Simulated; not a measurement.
# Formation energy and levels of the hydrogen interstitial H_i (antibonding, by P) in BP (F-43m)

Wanted: the transition levels of a hydrogen interstitial in BP (F-43m), from a cell of 54 host atoms with 1 H put in.

Main program and level: unnamed code; place-levels on r2SCAN runs: charge-transition levels and formation energies with image-charge correction and potential alignment at the atomic sites; PAW set soft_1.

## 1. The starting structure

The cell holds 55 atoms: 27 B, 27 P and 1 H. Its edges and angles: a = 9.334 Å, b = 9.334 Å, c = 9.334 Å, α = 60.0°, β = 60.0°, γ = 60.0°. It derives from BP (space group F-43m). Nearest the centre at fractional (0.189, 0.523, 0.523): H55 at 0.00 Å, P10 at 1.39 Å, B17 at 1.95 Å, B29 at 1.95 Å, B33 at 1.95 Å, P46 at 2.13 Å, P8 at 2.13 Å, P4 at 2.13 Å.

Screening for the image-charge correction: ε∞ = 9.31, ε0 = 9.42, computed on the host (DFPT, PBEsol, on the r2SCAN cell), and a cell off the functional's own equilibrium shifts the ionic part.

The relaxed host is scaled by −3.0 % along all axes; the dielectric constants are those of the unstrained host.

The cell's shortest repeat is 9.3 Å.

## 2. The runs of each charge state

A transition level is the Fermi level at which two charge states cost the same, so each charge needs its own total energy, at its own relaxed structure.

Random displacements of about 0.05 Å break the site symmetry at the start, so that the relaxation can reach a distorted minimum if there is one. Forces are taken on a 2×2×2 shifted mesh. The cell holds 1 electron more than the neutral one, with a uniform background that keeps it neutral on the whole.

The sampling was tested on the host first: at the k-points planned (1x1x1 shifted 0.25 0.25 0.25) its energy lies 0.164 eV an atom from the dense-mesh value, so the final energies take a denser sampling.

One state's input; the others differ in charge, spin, start and seed, and in occupations where the table says so.

qm1.relax/input.yaml

```yaml
crystal:
  lattice:
    - [0.0, 6.60041954, 6.60041954]
    - [6.60041954, 0.0, 6.60041954]
    - [6.60041954, 6.60041954, 0.0]
  atoms:
    - { symbol: B, position: [0.0, 0.0, 0.0] }
    - { symbol: P, position: [0.25, 0.25, 0.25] }
    - { symbol: B, position: [0.0, 0.0, 0.33333333] }
    - { symbol: P, position: [0.25, 0.25, 0.58333333] }
[... 1 atom line left out ...]
    - { symbol: P, position: [0.25, 0.25, 0.91666667] }
    - { symbol: B, position: [0.0, 0.33333333, 0.0] }
    - { symbol: P, position: [0.25, 0.58333333, 0.25] }
[... 1 atom line left out ...]
    - { symbol: P, position: [0.25, 0.58333333, 0.58333333] }
    - { symbol: B, position: [0.0, 0.33333333, 0.66666667] }
[... 2 atom lines left out ...]
    - { symbol: P, position: [0.25, 0.91666667, 0.25] }
    - { symbol: B, position: [0.0, 0.66666667, 0.33333333] }
[... 1 atom line left out ...]
    - { symbol: B, position: [0.0, 0.66666667, 0.66666667] }
[... 4 atom lines left out ...]
    - { symbol: P, position: [0.58333333, 0.25, 0.58333333] }
[... 3 atom lines left out ...]
    - { symbol: P, position: [0.58333333, 0.58333333, 0.25] }
    - { symbol: B, position: [0.33333333, 0.33333333, 0.33333333] }
[... 1 atom line left out ...]
    - { symbol: B, position: [0.33333333, 0.33333333, 0.66666667] }
[... 3 atom lines left out ...]
    - { symbol: B, position: [0.33333333, 0.66666667, 0.33333333] }
[... 1 atom line left out ...]
    - { symbol: B, position: [0.33333333, 0.66666667, 0.66666667] }
[... 10 atom lines left out ...]
    - { symbol: P, position: [0.91666667, 0.58333333, 0.58333333] }
[... 1 atom line left out ...]
    - { symbol: P, position: [0.91666667, 0.58333333, 0.91666667] }
[... 3 atom lines left out ...]
    - { symbol: P, position: [0.91666667, 0.91666667, 0.58333333] }
[... 2 atom lines left out ...]
    - { symbol: H, position: [0.189277, 0.522611, 0.522611] }
  host:
    repeats: [3, 3, 3]
    atoms:
      - { symbol: B, position: [0.0, 0.0, 0.0] }
      - { symbol: P, position: [0.75, 0.75, 0.75] }
total_charge: -1
basis:
  ecutwfc: 500
  xc_grid: 2
hamiltonian:
  xc: r2scan
  pseudopotentials: { kind: paw, paw: { folder: soft_1 } }
kpoints:
  mp_grid: { grid: [2, 2, 2], shift: [0.5, 0.5, 0.5] }
scf:
  occupations: { method: fixed }
  max_iter: 80
output:
  forces: true
  charged_corrections:
    epsilon: 9.31
    static_epsilon: 9.42
    defect_position: [0.189277, 0.522611, 0.522611]
relax:
  f_tol: 0.02
  max_steps: 80
  random_displacement: { amplitude: 0.05, seed: 1738 }
checkpoint:
  write: "../qm1.relax.run"
  compress: false
  write_wavefunctions: true
  write_every: 100000
```

On the command line:

```bash
dft run input.yaml --threads 4 --pin off --max-ram 7536MiB --backend cpu --events-out ev --progress --plain --runs-dir out
```

The run of this state that the levels use, under r2SCAN:

qm1.point/input.yaml

```yaml
crystal:
  checkpoint: "../qm1.relax.run"
  host: checkpoint
total_charge: -1
basis:
  ecutwfc: 500
  xc_grid: 2
hamiltonian:
  xc: r2scan
  pseudopotentials: { kind: paw, paw: { folder: soft_1 } }
kpoints:
  mp_grid: { grid: [2, 2, 2], shift: [0.5, 0.5, 0.5] }
scf:
  occupations: { method: fixed }
  max_iter: 80
output:
  forces: true
  eigenvalues: true
  charged_corrections:
    epsilon: 9.31
    static_epsilon: 9.42
    defect_position: [0.189277, 0.522611, 0.522611]
  eigenstates: { localisation: true }
  populations: true
  band_densities: [{ bands: [v1, v1] }, { bands: [c1, c1] }]
  write_density: true
  write_potential: true
  volumetric_format: npy
  elf: true
checkpoint:
  read: "../qm1.relax.run"
  write: "../qm1.point.run"
  compress: false
  write_wavefunctions: false
  write_every: 100000
```

Relaxations under r2SCAN at a 2×2×2 shifted mesh; times on 4 threads of Arm Neoverse V1, shared host:

```tsv
charge	moment (μB)	occupations	outcome	steps	largest displacement against the far atoms (Å)	time
−1	0	fixed	converged	6	0.52	2.3 min
0	1	fixed	converged	5	0.51	5.4 min
+1	0	fixed	converged	9	0.81	3.1 min
```

Single points under r2SCAN at a 2×2×2 shifted mesh; times on 4 threads of Arm Neoverse V1, shared host:

```tsv
charge	moment (μB)	occupations	outcome	time
−1	0	fixed	converged	35 s
0	1	fixed	converged	51 s
+1	0	fixed	converged	24 s
```

Distances (Å) from H55 to the nearest atoms after relaxation with r2SCAN:

```tsv
charge	moment (μB)	1.	2.	3.	4.	5.	6.
−1	0	P 1.87	P 1.87	P 1.87	P 1.87	B 2.22	B 2.22
0	1	P 1.91	P 1.91	P 1.91	P 1.91	B 2.21	B 2.22
+1	0	B 1.23	P 1.63	P 1.74	B 2.41	B 2.42	B 2.47
```

## 3. Placing the levels, r2SCAN

A charged cell interacts with its images and the background, and its potential has another zero than the host's. place-levels removes the first by a point-charge model, screened by the static dielectric constant since the ions have relaxed around the charge, and the second by comparing potentials at atoms far from the defect.

The host is a run of the defect-free crystal in the same cutoffs, grids and k-points, so that basis and sampling errors cancel in part in the differences. The host is run in a cell of 2 atoms on a matching mesh. Its band edges are searched through the zone by a band path, so the gap is smaller than, or equal to, that on the mesh. Chemical potentials are energies per atom of H (H2 molecule), run with the same functional and cutoff.

levels.point.yaml

```yaml
host:
  run: host.point.run
states: [qm1.point.run, q0_M1.point.run, qp1.point.run]
geometry_from:
  qm1.point.run: qm1.relax.run
  q0_M1.point.run: q0_M1.relax.run
  qp1.point.run: qp1.relax.run
  host.point.run: host.relax.run
chemical_potentials:
  H:
    energy: -15.945394
    dataset: "<sha256 of the dataset>"
epsilon: 9.31
static_epsilon: 9.42
vertical:
  - { from: qm1.point.run, to: qm1.point_neutral.run }
  - { from: qp1.point.run, to: qp1.point_neutral.run }
```

On the command line:

```bash
dft place-levels levels.point.yaml -- --threads 4 --pin off --max-ram 7536MiB
```

Numbers of over 12 decimals in the logs are rounded to 6 here.

The program printed:

```text
[... repeated set-up lines and file paths are left out, and long positions are rounded to six places ...]
(+1/0) 0.625 eV above the valence edge, 0.643 eV under the conduction edge; not on the lower envelope
(0/-1) 0.560 eV above the valence edge, 0.708 eV under the conduction edge; not on the lower envelope
(+1/-1) 0.593 eV above the valence edge, 0.675 eV under the conduction edge: charges between them are lowest nowhere
formation energy of charge +1: +2.577 eV with the Fermi level at the valence edge
formation energy of charge 0: +3.202 eV with the Fermi level at the valence edge
formation energy of charge -1: +3.762 eV with the Fermi level at the valence edge
vertical -1 to 0: no energy, since no alignment is typed
  the change from vertical[0].from (qm1.point.run) to vertical[0].to (qm1.point_neutral.run): by its potential at epsilon 9.31 it stands at 0.205 0.538 0.539, with an rms radius of about 2.2 Å (1.3 1.3 1.3 Å across the planes of the cell's vectors); [...]
vertical +1 to 0: no energy, since no alignment is typed
  the change from vertical[1].from (qp1.point.run) to vertical[1].to (qp1.point_neutral.run): by its potential at epsilon 9.31 it stands at 0.112 0.613 0.612, with an rms radius of about 3.5 Å (2.4 1.8 1.8 Å across the planes of the cell's vectors); [...]
  edges by r2scan, gap 1.268 eV; the host is sampled to repeats of 18.67 Å
  the defect's cells are sampled to repeats of 18.67 Å, like sampling
  charge +1: -24771.5503 eV with its correction of +0.293 eV, at epsilon 9.42, aligned at sites: +0.0272 eV, mean over 15 atomic sites at or beyond 4.67 Å from the defect at [0.1893, 0.5226, 0.5226], with -0.006613 for the charge's moments and without [...]
  charge 0: +0.000 eV for its dipole among its images, +0.000 omitted
  charge -1: -24749.3180 eV with its correction of +0.215 eV, at epsilon 9.42, aligned at sites: +0.0503 eV, mean over 15 atomic sites at or beyond 4.67 Å from the defect at [0.1893, 0.5226, 0.5226], with +0.000000 for the charge's moments and without [...]
  of states[2] (qp1.point.run): it parts from the run at its places by a charge that spreads by about 2.4 Å along one vector (1.3 Å or more is wide), by its potential at epsilon 9.31, taken for that of held ions (one typed too small widens it), where the cell [...]
  of states[1] (q0_M1.point.run): stability_check_not_made
  of states[0] (qm1.point.run): its alignment with the host at atomic sites is doubtful: the mean over the far sites moves by +0.0510 eV from their farther parts to their nearer, more than 0.05 eV. [...]
  of vertical[0].to (qm1.point_neutral.run): stability_check_not_made
  of vertical[1].from (qp1.point.run): it parts from the run at its places by a charge that spreads by about 2.4 Å along one vector (1.3 Å or more is wide), by its potential at epsilon 9.31, taken for that of held ions (one typed too small widens it), where [...]
  of vertical[1].to (qp1.point_neutral.run): stability_check_not_made
```

Elapsed: 0.33 s, on 4 threads of Arm Neoverse V1, shared host.

Levels between the charges placed, in eV above the valence top:

```tsv
	gap (eV)	(+1/0)	(0/−1)
r2SCAN	1.27	0.63	0.56
```

Corrections by state:

```tsv
charge	moment (μB)	image terms and alignment (eV)	band filling (eV)	ε used	over the lowest of its charge, as the program ranks them, band filling apart (eV)
+1	0.0	0.293	-	9.42	0.000
0	1.0	0.000	-	-	0.000
−1	0.0	0.215	-	9.42	0.000
```

The charged structures listed were also run neutral, and place-levels reads from each pair, by the potential or the spins, how wide the charge is by which they differ; that can be the carrier of either run.

```tsv
charge	rms radius (Å)	spread where it is widest against the cell (Å)	wide from (Å)	reading
+1	3.5	2.40	1.32	wide
−1	2.2	1.26	1.32	narrow
```

The neutral runs of these pairs need not share the spin of the lowest neutral state, and very wide values only mean spread over the cell.

From the program's caveats on the states, each cut to its opening words:

- charge +1: it parts from the run at its places by a charge that spreads by about 2.4 Å along one vector (1.3 Å or more is wide), by its potential at epsilon 9.31, taken [...]
- charge 0 (1 μB): flagged: stability check not made
- charge −1: its alignment with the host at atomic sites is doubtful: the mean over the far sites moves by +0.0510 eV from their farther parts to their nearer, more than [...]

Chemical potentials of the elements' reference phases, run alike. Formation energy by charge state (elemental references; gap 1.27 eV):

```tsv
charge	at valence top (eV)	at conduction bottom (eV)	correction included (eV)
+1	2.58	3.84	0.29
0	3.20	3.20	0.00
−1	3.76	2.49	0.22
```

(Fermi level (eV), lowest formation energy (eV)): (0.00, 2.58), (0.12, 2.69), (0.23, 2.81), (0.35, 2.92), (0.46, 3.04), (0.58, 3.15), (0.69, 3.07), (0.81, 2.95), (0.92, 2.84), (1.04, 2.72), (1.15, 2.61), (1.27, 2.49)

## 4. Outcome

| Property | Result |
| --- | --- |
| gap of the host | 1.27 eV (r2SCAN) |
| level (plus 1/0) | 0.63 eV above the valence top, not a change between lowest states |
| level (0/minus 1) | 0.56 eV above the valence top, not a change between lowest states |
| level (plus 1/minus 1) | 0.59 eV above the valence top |
| lowest of the charges placed, just above the valence top (0.02 eV) | +1 |
| lowest of the charges placed, just below the conduction bottom (0.02 eV) | −1 |
| lowest formation energy at mid-gap of the charges run, elemental references | 3.13 eV |

Of the charges placed (−1, 0 and +1), the lowest changes at 0.59 eV (+1/−1) above the valence top, in a gap of 1.27 eV. (+1/−1) passes over charge 0, which lies 0.03 eV above the two there; a lower structure or spin state of it, if missed, would change that. Charges above +1 and below −1 were not placed, so these runs say nothing of levels that involve them. States placed: +1 at 0 μB; 0 at 1 μB; −1 at 0 μB. Other spin states or structures, where not listed, weren't placed. H is taken at its element; compounds, which aren't counted here, bound the chemical potentials and would shift these formation energies. The program doubts the alignment of potentials for at least one state, a sign that the cell is small. Keep in mind: r2SCAN makes the gap too small and tends to spread out bound carriers.

[Logs are printed without paths, hosts, clocks, repeated set-up lines and the standing remarks that a program may print on its own settings, such as how far it seeks lower states.]

[Hosts, paths, dates, database ids (printed as entryN), source tags and the programs' standing remarks are cut or masked in the printed files.]

[Where a table of states has a column of steps, it counts the stored structures, which are thinned; the runs took as many ionic steps or more.]

[A defect's name tells the site on which it was built; relaxed atoms can leave that site.]

[For some hosts the program warned that the k-mesh of the response run may be too coarse for force constants and the static dielectric constant; such warnings are not shown here.]
